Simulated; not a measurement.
## V_C (site 1) (+1) in a 108-atom cell of SiC (P6_3mc)

Wanted: the geometry of V_C (site 1) at charge +1 in SiC (P6_3mc), and the states that it brings. We take a cell of 108 host atoms with 1 C taken out.

Calculated with an electronic-structure code; plane-wave PAW DFT, r2SCAN; relaxation and single points of a defect supercell at fixed charge in a uniform background.

### 1. Starting point

The cell holds 107 atoms: 54 Si and 53 C. Cell: a = 9.097 Å, b = 9.097 Å, c = 14.881 Å, α = 90.0°, β = 90.0°, γ = 120.0°. It derives from SiC (space group P6_3mc). Nearest the centre at fractional (0.556, 0.444, 0.542): Si88 at 1.86 Å, Si53 at 1.86 Å, Si100 at 1.86 Å, Si51 at 1.86 Å, C47 at 3.03 Å, C94 at 3.03 Å, C11 at 3.03 Å, C106 at 3.03 Å. The cell carries charge +1.

Known beforehand: the electronic dielectric constant, (7.09, 7.09, 7.35), and the static one, (10.43, 10.43, 10.95), computed on the host (DFPT, PBEsol, on the r2SCAN cell), and a cell off the functional's own equilibrium shifts the ionic part.

The relaxed host is scaled by −1.5 % along all axes; the dielectric constants are those of the unstrained host.

The cell's shortest repeat is 9.1 Å.

Spin is on, and the cell's moment is fixed at 1 μB.

### 2. Geometry, r2SCAN

Random displacements of about 0.05 Å break the site symmetry at the start, so that the relaxation can reach a distorted minimum if there is one. Forces are taken at one point at (¼, ¼, ¼). The cell holds 1 electron fewer than the neutral one, with a uniform background that keeps it neutral on the whole. The electron count is odd, so at least one spin is unpaired; this run locks the moment at 1 μB.

File qp1_M1.relax/input.yaml:

```yaml
crystal:
  lattice:
    - [3.032485, 0.0, 0.0]
    - [-1.5162425, 2.62620905, 0.0]
    - [0.0, 0.0, 14.88124644]
  atoms:
    - { symbol: Si, position: [0.33333333, 0.66666667, 0.8329854] }
    - { symbol: Si, position: [0.66666667, 0.33333333, 0.3329854] }
    - { symbol: Si, position: [0.66666667, 0.33333333, 0.66650102] }
    - { symbol: Si, position: [0.33333333, 0.66666667, 0.16650102] }
    - { symbol: Si, position: [0.0, 0.0, 0.49972248] }
    - { symbol: Si, position: [0.0, 0.0, 0.99972248] }
    - { symbol: C, position: [0.0, 0.0, 0.87436694] }
    - { symbol: C, position: [0.0, 0.0, 0.37436694] }
    - { symbol: C, position: [0.33333333, 0.66666667, 0.70799668] }
    - { symbol: C, position: [0.66666667, 0.33333333, 0.20799668] }
    - { symbol: C, position: [0.66666667, 0.33333333, 0.54152848] }
    - { symbol: C, position: [0.33333333, 0.66666667, 0.04152848] }
  supercell: [3, 3, 1]
  defects: [{ vacancy: 58 }]
total_charge: 1
basis:
  ecutwfc: 500
  xc_grid: 2
hamiltonian:
  xc: r2scan
  pseudopotentials: { kind: paw, paw: { folder: soft_1 } }
kpoints:
  mp_grid: { grid: [1, 1, 1], shift: [0.25, 0.25, 0.25] }
magnetization:
  spin_polarized: true
  initial_magnetization: 1
  spin_locking: { lock_magnetization: hard }
scf:
  occupations: { method: fixed }
  max_iter: 80
output:
  forces: true
  charged_corrections:
    epsilon: [7.09, 7.09, 7.35]
    static_epsilon: [10.43, 10.43, 10.95]
relax:
  f_tol: 0.02
  max_steps: 80
  random_displacement: { amplitude: 0.05, seed: 2496 }
checkpoint:
  write: "../qp1_M1.relax.run"
  compress: false
  write_wavefunctions: true
  write_every: 100000
```

Launch:

```sh
dft run input.yaml --threads 4 --pin off --max-ram 15073MiB --backend cpu --events-out ev --progress --plain --runs-dir out
```

Numbers of over 12 decimals in the logs are rounded to 6 here.

The log of the run:

```text
[... repeated set-up lines and file paths are left out, and long positions are rounded to six places ...]
Warning: This run holds its total moment fixed (magnetization.spin_locking.lock_magnetization: hard) and mixes its density by anderson or broyden (scf.mixing.algorithm, typed or taken by auto). [...]
Engine: dft, aarch64-unknown-linux-gnu
Pseudopotentials: kind: paw
Pseudopotential: Si, paw, valence charge 4, recommended cutoff 500 eV (meta_gga), soft_1/Si.paw
Pseudopotential: C, paw, valence charge 4, recommended cutoff 500 eV (meta_gga), soft_1/C.paw
Functional definition: r2SCAN
  parameter k0 = 0.174
  parameter k1 = 0.065
  parameter a1 = 4.9479
  exchange = r2scan_x(k0 = k0, k1 = k1, a1 = a1)
  correlation = r2scan_c
Crystal: 107 atoms, lattice volume = 1066.620 Å³
Basis set: ecut = 500 eV, 27187 PW (Γ), exchange–correlation on 144×144×240 points (8 copies of the dense FFT grid, shifted against one another)
Bands: 321, of which v1, the nominal top of the filled ones, is band 214 counted from 1 (213 counted from 0)
Symmetry: 1 space group operations
k-points: 1
Non-local potential: Si, projectors of the file, l = 0: 2, l = 1: 2, l = 2: 1
Non-local potential: C, projectors of the file, l = 0: 2, l = 1: 2, l = 2: 1
PAW form: soft (Blöchl's): semilocal exchange-correlation on the pseudo side does not see the compensation charge
PAW frozen core: Si, regenerated for the run's functional (the file was generated under x = pbe(κ = 0.804, μ = 0.219515), c = pbe(β = 0.066725))
PAW frozen core: C, regenerated for the run's functional (the file was generated under x = pbe(κ = 0.804, μ = 0.219515), c = pbe(β = 0.066725))
PAW one-centre angular grid: Si, 302 points (default); XC on 160 Gauss nodes
PAW one-centre angular grid: C, 302 points (default); XC on 219 of its mesh's 2255 points in the sphere
Initial density: superposition of atomic densities (chi_scale 0.1, normalization cell)
Starting moments: Σ|m| = 1 μB on 107 of 107 sites
Initial wavefunctions: pseudopotential atomic-orbital guess
Functional: x = r2scan, c = r2scan; τ floored in thin density (d = 2e-4 eV/Å³)
SCF iter   1: F=—  HF=-47965.340787 eV  |F-HF|=—  |Δ(HF+E_count)|=         —  Δρ=7.69e-2 (↑7.63e-2 ↓7.69e-2)  dr2=3.11e2  dr2_τ=8.17e0  dr2_m=2.94e-2  M=1.000 μB ∫|m|=1.004 μB  β_m=1.20  ethr=3.10e-3  ⟨swp⟩=5.0  Hψ=2204  notcnv=0  defer=208
preconditioner: auto → Resta (q_TF=auto, 2.342 Å⁻¹)  ε∞=3.8  [insulator: Δε(μ)=0.181 eV  Ē_g=14.109 eV  n_scr=244 (ndim 8)  ℏωp=23.5 eV  f_vac=0.000  ε∞_Penn≈3.8]
spin=Collinear: Resta preconditioning applied to the charge; magnetization (m = ρ↑ − ρ↓) channel mixes plain (no charge-response kernel on spin).
SCF iter   2: F=—  HF=-47904.002793 eV  |F-HF|=—  |Δ(HF+E_count)|=    6.13e1  Δρ=4.45e-2 (↑4.45e-2 ↓4.44e-2)  dr2=1.01e2  dr2_τ=4.26e-1  dr2_m=5.58e-3  M=1.000 μB ∫|m|=1.109 μB  β_m=1.20  ethr=3.10e-3  ⟨swp⟩=3.0  Hψ=1105  notcnv=0  defer=210  κ⁻¹=1.0e0(r=1)
SCF iter   3: F=—  HF=-47884.161434 eV  |F-HF|=—  |Δ(HF+E_count)|=    1.98e1  Δρ=1.62e-2 (↑1.62e-2 ↓1.62e-2)  dr2=7.83e0  dr2_τ=3.65e-2  dr2_m=1.18e-3  M=1.000 μB ∫|m|=1.237 μB  β_m=1.20  ethr=3.10e-3  ⟨swp⟩=3.0  Hψ=1103  notcnv=0  defer=210  κ⁻¹=6.1e-2(r=2)
SCF iter   4: F=—  HF=-47884.918738 eV  |F-HF|=—  |Δ(HF+E_count)|=   7.57e-1  Δρ=1.07e-2 (↑1.07e-2 ↓1.07e-2)  dr2=2.82e0  dr2_τ=1.55e-2  dr2_m=9.50e-5  M=1.000 μB ∫|m|=1.226 μB  β_m=1.20  ethr=1.83e-3  ⟨swp⟩=3.0  Hψ=918  notcnv=0  defer=211  κ⁻¹=3.3e-3(r=3)
SCF iter   5: F=—  HF=-47885.422679 eV  |F-HF|=—  |Δ(HF+E_count)|=   5.04e-1  Δρ=1.30e-3 (↑1.30e-3 ↓1.28e-3)  dr2=7.08e-2  dr2_τ=8.71e-4  dr2_m=2.93e-4  M=1.000 μB ∫|m|=1.201 μB  β_m=1.20  ethr=6.61e-4  ⟨swp⟩=3.0  Hψ=874  notcnv=0  defer=210  κ⁻¹=7.2e-5(r=4)
SCF iter   6: F=—  HF=-47885.421044 eV  |F-HF|=—  |Δ(HF+E_count)|=   1.64e-3  Δρ=6.91e-4 (↑6.89e-4 ↓6.91e-4)  dr2=1.88e-2  dr2_τ=1.26e-4  dr2_m=4.35e-5  M=1.000 μB ∫|m|=1.194 μB  β_m=1.20  ethr=1.66e-5  ⟨swp⟩=3.0  Hψ=879  notcnv=0  defer=211  κ⁻¹=5.3e-5(r=5)
SCF iter   7: F=—  HF=-47885.424270 eV  |F-HF|=—  |Δ(HF+E_count)|=   3.23e-3  Δρ=3.60e-4 (↑3.60e-4 ↓3.60e-4)  dr2=3.18e-3  dr2_τ=1.96e-5  dr2_m=1.29e-5  M=1.000 μB ∫|m|=1.190 μB  β_m=1.20  ethr=4.40e-6  ⟨swp⟩=3.0  Hψ=728  notcnv=0  defer=211  κ⁻¹=5.5e-6(r=6)
SCF iter   8: F=—  HF=-47885.424889 eV  |F-HF|=—  |Δ(HF+E_count)|=   6.20e-4  Δρ=1.78e-4 (↑1.78e-4 ↓1.78e-4)  dr2=8.42e-4  dr2_τ=4.62e-6  dr2_m=9.91e-6  M=1.000 μB ∫|m|=1.189 μB  β_m=1.20  ethr=7.45e-7  ⟨swp⟩=2.0  Hψ=867  notcnv=0  defer=211  κ⁻¹=2.7e-6(r=7)
SCF iter   9: F=—  HF=-47885.425305 eV  |F-HF|=—  |Δ(HF+E_count)|=   4.15e-4  Δρ=3.81e-5 (↑3.81e-5 ↓3.68e-5)  dr2=5.72e-5  dr2_τ=3.59e-7  dr2_m=8.99e-7  M=1.000 μB ∫|m|=1.189 μB  β_m=1.20  ethr=1.97e-7  ⟨swp⟩=2.0  Hψ=855  notcnv=0  defer=211  κ⁻¹=2.4e-7(r=8)
SCF iter  10: F=—  HF=-47885.425310 eV  |F-HF|=—  |Δ(HF+E_count)|=   5.89e-6  Δρ=1.87e-5 (↑1.85e-5 ↓1.87e-5)  dr2=1.11e-5  dr2_τ=5.81e-8  dr2_m=1.53e-7  M=1.000 μB ∫|m|=1.189 μB  β_m=1.20  ethr=2.34e-9  ⟨swp⟩=4.5  Hψ=1826  notcnv=0  κ⁻¹=1.4e-7(r=8)
SCF iter  11: F=-47885.425308 eV  HF=-47885.425308 eV  |F-HF|=1.75e-7  |Δ(HF+E_count)|=   2.26e-6  Δρ=9.17e-6 (↑9.07e-6 ↓9.17e-6)  dr2=2.41e-6  dr2_τ=1.29e-8  dr2_m=3.80e-8  M=1.000 μB ∫|m|=1.189 μB  ethr=2.34e-9  ⟨swp⟩=4.0  Hψ=1687  notcnv=0
SCF 1 converged in 11 iterations: F = -47885.425308 eV  dr2 = 2.41e-6
  greatest PAW one-centre occupation: 0.679 electrons in one spin orbital (limit 2), on the C atom at site 10 (counted from 0), in its partial waves of l = 0
relax step   1: F+E_penalty+E_count = -47885.42530805 eV  Δ(F+E_penalty+E_count) = +0.000e0 eV  max|allowed force component| = 2.359e0 eV/Å  Δτ_max = 0.0000 Å  (11 SCF iters, dr2 threshold 1.00e-5 eV, accepted)
[... the SCF cycles and remarks between the steps are left out from here to the last step ...]
relax step   2: F+E_penalty+E_count = -47888.43635916 eV  Δ(F+E_penalty+E_count) = -3.011e0 eV  max|allowed force component| = 1.285e0 eV/Å  Δτ_max = 0.0635 Å  (7 SCF iters, dr2 threshold 1.00e-4 eV, accepted)
relax step   3: F+E_penalty+E_count = -47889.45249313 eV  Δ(F+E_penalty+E_count) = -1.016e0 eV  max|allowed force component| = 1.719e-1 eV/Å  Δτ_max = 0.0454 Å  (7 SCF iters, dr2 threshold 1.00e-4 eV, accepted)
relax step   4: F+E_penalty+E_count = -47889.35087349 eV  Δ(F+E_penalty+E_count) = +1.016e-1 eV  max|allowed force component| = 5.500e-1 eV/Å  Δτ_max = 0.0942 Å  (10 SCF iters, dr2 threshold 1.85e-6 eV, rejected (line search))
[...]
SCF iter   5: F=—  HF=-47889.472574 eV  |F-HF|=—  |Δ(HF+E_count)|=   3.30e-4  Δρ=4.12e-5 (↑4.12e-5 ↓4.08e-5)  dr2=6.45e-5  dr2_τ=2.58e-7  dr2_m=8.66e-7  M=1.000 μB ∫|m|=1.195 μB  β_m=1.20  ethr=1.02e-7  ⟨swp⟩=3.0  Hψ=1159  notcnv=0  defer=210  κ⁻¹=9.0e-4(r=4)
SCF iter   6: F=—  HF=-47889.472400 eV  |F-HF|=—  |Δ(HF+E_count)|=   1.75e-4  Δρ=2.11e-5 (↑2.11e-5 ↓2.11e-5)  dr2=1.37e-5  dr2_τ=5.18e-8  dr2_m=2.45e-7  M=1.000 μB ∫|m|=1.194 μB  β_m=1.20  ethr=1.51e-8  ⟨swp⟩=2.5  Hψ=814  notcnv=0  defer=200  κ⁻¹=4.5e-4(r=5)
SCF iter   7: F=—  HF=-47889.472404 eV  |F-HF|=—  |Δ(HF+E_count)|=   4.56e-6  Δρ=8.93e-6 (↑8.74e-6 ↓8.93e-6)  dr2=1.94e-6  dr2_τ=1.02e-8  dr2_m=7.24e-8  M=1.000 μB ∫|m|=1.194 μB  β_m=1.20  ethr=3.21e-9  ⟨swp⟩=2.0  Hψ=763  notcnv=0  defer=200  κ⁻¹=9.6e-5(r=6)
SCF iter   8: F=—  HF=-47889.472406 eV  |F-HF|=—  |Δ(HF+E_count)|=   1.40e-6  Δρ=4.37e-6 (↑4.37e-6 ↓4.10e-6)  dr2=5.20e-7  dr2_τ=2.95e-9  dr2_m=1.14e-8  M=1.000 μB ∫|m|=1.194 μB  β_m=1.20  ethr=4.55e-10  ⟨swp⟩=2.5  Hψ=870  notcnv=0  defer=200  κ⁻¹=1.8e-5(r=7)
SCF iter   9: F=—  HF=-47889.472406 eV  |F-HF|=—  |Δ(HF+E_count)|=   2.52e-7  Δρ=1.69e-6 (↑1.59e-6 ↓1.69e-6)  dr2=7.17e-8  dr2_τ=4.93e-10  dr2_m=3.24e-9  M=1.000 μB ∫|m|=1.194 μB  β_m=1.20  ethr=2.34e-11  ⟨swp⟩=3.0  Hψ=2033  notcnv=0  κ⁻¹=5.1e-6(r=8)
SCF iter  10: F=-47889.472406 eV  HF=-47889.472406 eV  |F-HF|=9.55e-9  |Δ(HF+E_count)|=   7.83e-8  Δρ=7.66e-7 (↑7.66e-7 ↓7.65e-7)  dr2=1.57e-8  dr2_τ=8.84e-11  dr2_m=2.85e-10  M=1.000 μB ∫|m|=1.194 μB  ethr=1.68e-11  ⟨swp⟩=4.5  Hψ=1822  notcnv=0
SCF 10 converged in 10 iterations: F = -47889.472406 eV  dr2 = 1.57e-8
relax step  10: F+E_penalty+E_count = -47889.47240592 eV  Δ(F+E_penalty+E_count) = -3.174e-4 eV  max|allowed force component| = 6.045e-3 eV/Å  Δτ_max = 0.0054 Å  (10 SCF iters, accepted)
NSCF: frozen V_eff on 1 k-points
the band table was solved once a step of the walk had ended and its energy, with any forces and stress, was formed, with the checks that follow a solve (3409 applications of the Hamiltonian). They found nothing against the state; [...]
iter 1 solved again at ethr=3.68e-12 eV; its pass at ethr=3.10e-3 eV (dr2=1.57e-8 eV) is discarded
SCF iter   1: F=—  HF=-47889.472406 eV  |F-HF|=—  |Δ(HF+E_count)|=         —  Δρ=7.66e-7 (↑7.66e-7 ↓7.65e-7)  dr2=1.57e-8  dr2_τ=8.83e-11  dr2_m=2.85e-10  M=1.000 μB ∫|m|=1.194 μB  β_m=1.20  ethr=3.68e-12  ⟨swp⟩=1.0  Hψ=1788  notcnv=0
SCF iter   2: F=-47889.472406 eV  HF=-47889.472406 eV  |F-HF|=6.77e-9  |Δ(HF+E_count)|=   6.08e-9  Δρ=5.64e-7 (↑5.62e-7 ↓5.64e-7)  dr2=8.09e-9  dr2_τ=4.46e-11  dr2_m=3.32e-11  M=1.000 μB ∫|m|=1.194 μB  ethr=3.68e-12  ⟨swp⟩=3.0  Hψ=1313  notcnv=0
SCF 11 converged in 2 iterations: F = -47889.472406 eV  dr2 = 8.09e-9
NSCF: frozen V_eff on 1 k-points
the band table was solved once a step of the walk had ended and its energy, with any forces and stress, was formed, with the checks that follow a solve (2090 applications of the Hamiltonian). They found nothing against the state; [...]
SCF converged after 2 iterations
Stability not checked: this state was not tested for a lower state beside it, because the mixer in use, unlike msr1, does not test its closes by its own steps (another_mixer; see scf.mixing.algorithm and scf.lower_state_search)
Magnetization: 1.0000 μB (214.0000 up, 213.0000 down)
Absolute magnetization: 1.1990 μB (∫|ρ↑−ρ↓|, with the PAW one-centre terms)
Spin contamination: 0.0136 ħ² per cell (⟨S²⟩ above its minimum at these occupations)
Per-site moments (μB) at R_I (Å): [(-2.9469155733954292e-5, 0.763544), (0.000238381, 0.762842), (0.000930818, 0.763548), [... 104 left out ...]
Free energy (F): -47889.472406 eV
Harris-Foulkes:  -47889.472406 eV  (|F-HF|=6.77e-9)
Internal energy: -47889.472406 eV  (E = F + TS)
E sigma→0 (E₀):  -47889.472406 eV
Fermi energy:    10.939852 (↑ 10.939852, ↓ 9.588342) eV
--- Per-component energies (eV) ---
  E_band       = 1520.083363
  E_kinetic    = 7226.537687
  E_local      = -5060.185203  (includes V_loc(G=0)·N_el)
  E_nonlocal   = 2380.178842
  E_hartree    = 1762.709278
  E_xc         = -5461.552616
  E_vxc        = -6339.253344  (∫ρ·V_xc dr)
  E_paw        = -33381.885855  (= ΣΔE_a)
  E_vpaw       = -506.518294  (= ΣTr[D̂ρ^β])
  E_aug_tail   = 0.000762  (compensation charges beyond the density's cutoff)
  E_vtau       = 293.904157  (kinetic-family band-sum trace: ∫τ·v_τ [+ j·A + Jᵃ·Aᵃ] dr)
  E_ewald      = -15349.834898
  E_core_change = -5.440403  (= ΣΔE_core)
  E_smearing   = -0.000000  (= −TS)
  E_closure    = 0.000000  (closes the sum)
  E_deformation_potential = 18.805309  (in the stress; not in F)
  Σ components = -47889.472406   (vs F -47889.472406, Δ=0.00e0)
--- Forces (eV/Å), atoms counted from 1 ---
  atom   1  Si    -0.00012837     0.00128307    -0.00064668
  atom   2  Si     0.00236215     0.00055120    -0.00332898
  [... 8 atoms left out ...]
  atom  11  C      0.00058391     0.00176227    -0.00236926
  [... 11 atoms left out ...]
  atom  23  C      0.00219890     0.00273624    -0.00161585
  [... 23 atoms left out ...]
  atom  47  C      0.00053975    -0.00241888    -0.00100673
  [... 3 atoms left out ...]
  atom  51  Si    -0.00263946    -0.00036211     0.00208204
  [... 1 atom left out ...]
  atom  53  Si    -0.00129947     0.00129392    -0.00117883
  [... 16 atoms left out ...]
  atom  70  C      0.00077959    -0.00310007     0.00252267
  [... 17 atoms left out ...]
  atom  88  Si    -0.00292129     0.00484320    -0.00064115
  [... 5 atoms left out ...]
  atom  94  C      0.00413843     0.00025978    -0.00231111
  [... 5 atoms left out ...]
  atom 100  Si    -0.00082906     0.00117615    -0.00279258
  [... 5 atoms left out ...]
  atom 106  C     -0.00003431     0.00082325     0.00107330
  [... 1 atom left out ...]
  max |Σ_I F_I| component: 5.22e-2 eV/Å
--- Charged-cell corrections in eV (Makov–Payne, q = +1.000 e, ε = [10.430, 10.430, 10.950]) ---
  F (periodic)     = -47889.472406  (uncorrected; the corrections below are reported, never added to it)
  E_corr1          = +0.169059  (monopole, q²α_M/2ε̄L, of the cell on which ε is isotropic)
  F Makov-Payne    = -47889.303347  (F + E_corr1; no measured alignment; for a localised charge, not one spread in a band: unchecked)
  no potential alignment in this run, which stands beside a crystal: run the host's input off dft write-host-input, and read the two finished runs by dft place-levels (neither reads a slab, a wire or a sheet, whose cell leaves a vacuum)
--- Band table (eV) ---
  k-point 0 ↑: bands = ["-6.2581", "-5.9634", "-5.7765", "-5.7173", [... 313 left out ...] "18.9228", "18.9523", "18.9641", "19.0079"]
  k-point 0 ↓: bands = ["-6.2452", "-5.9545", "-5.7702", "-5.7008", [... 313 left out ...] "18.9380", "18.9643", "18.9820", "19.0142"]
--- Relaxed structure (10 steps of the walk, 8 accepted, 0 SCFs on fresh bases) ---
  F+E_penalty+E_count = -47889.47240592 eV   max|allowed force component| = 6.045e-3 eV/Å
  atoms:
    - { symbol: Si, position: [0.109864, 0.221354, 0.833425] }
    - { symbol: Si, position: [0.223068, 0.113152, 0.333886] }
    [... 8 atoms left out ...]
    - { symbol: C, position: [0.219025, 0.108472, 0.542607] }
    [... 11 atoms left out ...]
    - { symbol: C, position: [0.221670, 0.446207, 0.542591] }
    [... 23 atoms left out ...]
    - { symbol: C, position: [0.555116, 0.116868, 0.541989] }
    [... 3 atoms left out ...]
    - { symbol: Si, position: [0.545783, 0.438045, 0.665956] }
    [... 1 atom left out ...]
    - { symbol: Si, position: [0.328194, 0.329398, 0.504783] }
    [... 16 atoms left out ...]
    - { symbol: C, position: [0.556135, 0.775228, 0.541607] }
    [... 17 atoms left out ...]
    - { symbol: Si, position: [0.671392, 0.339654, 0.498791] }
    [... 5 atoms left out ...]
    - { symbol: C, position: [0.889877, 0.448083, 0.542054] }
    [... 5 atoms left out ...]
    - { symbol: Si, position: [0.676040, 0.672033, 0.497601] }
    [... 5 atoms left out ...]
    - { symbol: C, position: [0.892738, 0.781253, 0.541492] }
    [... 1 atom left out ...]
```

Elapsed: 12 min, on 4 threads of Arm Neoverse V2, shared host; peak memory 5 GiB; 48 min of CPU time.

Step by step:

| step | energy less that of the first step (eV) | largest force component (eV/Å) |
| --- | --- | --- |
| 1 | 0.0000 | 2.3587 |
| 2 | -3.0111 | 1.2845 |
| 3 | -4.0272 | 0.1719 |
| 4 | -3.9256 | 0.5500 |
| 5 | -4.0416 | 0.0594 |
| 6 | -4.0433 | 0.0623 |
| 7 | -4.0459 | 0.0438 |
| 8 | -4.0468 | 0.0283 |
| 9 | -4.0349 | 0.1556 |
| 10 | -4.0471 | 0.0060 |

Relaxation steps 4, 9 were tried and not accepted.

The atoms that moved most (Å, from the sites as typed, ahead of the random displacement, the mean shift of all atoms taken out):

| atom | dx | dy | dz | length |
| --- | --- | --- | --- | --- |
| Si53 | -0.022 | -0.035 | 0.074 | 0.085 |
| Si100 | 0.067 | 0.038 | -0.033 | 0.084 |
| Si51 | -0.053 | -0.054 | -0.010 | 0.077 |
| C92 | -0.037 | -0.028 | -0.058 | 0.074 |
| C56 | 0.021 | 0.022 | 0.059 | 0.066 |
| Si88 | 0.021 | 0.046 | -0.015 | 0.053 |
| C47 | -0.024 | 0.042 | 0.005 | 0.048 |
| C106 | 0.026 | 0.024 | -0.002 | 0.035 |

The largest force component ends at 0.0060 eV/Å, within the tolerance of 0.02 eV/Å. The energy fell by 4.05 eV, counted from the randomly displaced start.

The atoms nearest to the centre after the run:

| atom | distance (Å) |
| --- | --- |
| Si88 | 1.852 |
| Si51 | 1.853 |
| Si53 | 1.873 |
| Si100 | 1.909 |
| C92 | 2.959 |
| C56 | 2.978 |
| C47 | 2.978 |
| C70 | 3.007 |
| C91 | 3.015 |
| C57 | 3.022 |
| C94 | 3.025 |
| C45 | 3.043 |
| C23 | 3.046 |
| C11 | 3.059 |
| C103 | 3.060 |
| C106 | 3.066 |

(Part 1 of 2 ends here.)

[Logs are printed without paths, hosts, clocks, repeated set-up lines and the standing remarks that a program may print on its own settings, such as how far it seeks lower states.]

[Hosts, paths, dates, database ids (printed as entryN), source tags and the programs' standing remarks are cut or masked in the printed files.]

[A defect's name tells the site on which it was built; relaxed atoms can leave that site.]

[For some hosts the program warned that the k-mesh of the response run may be too coarse for force constants and the static dielectric constant; such warnings are not shown here.]
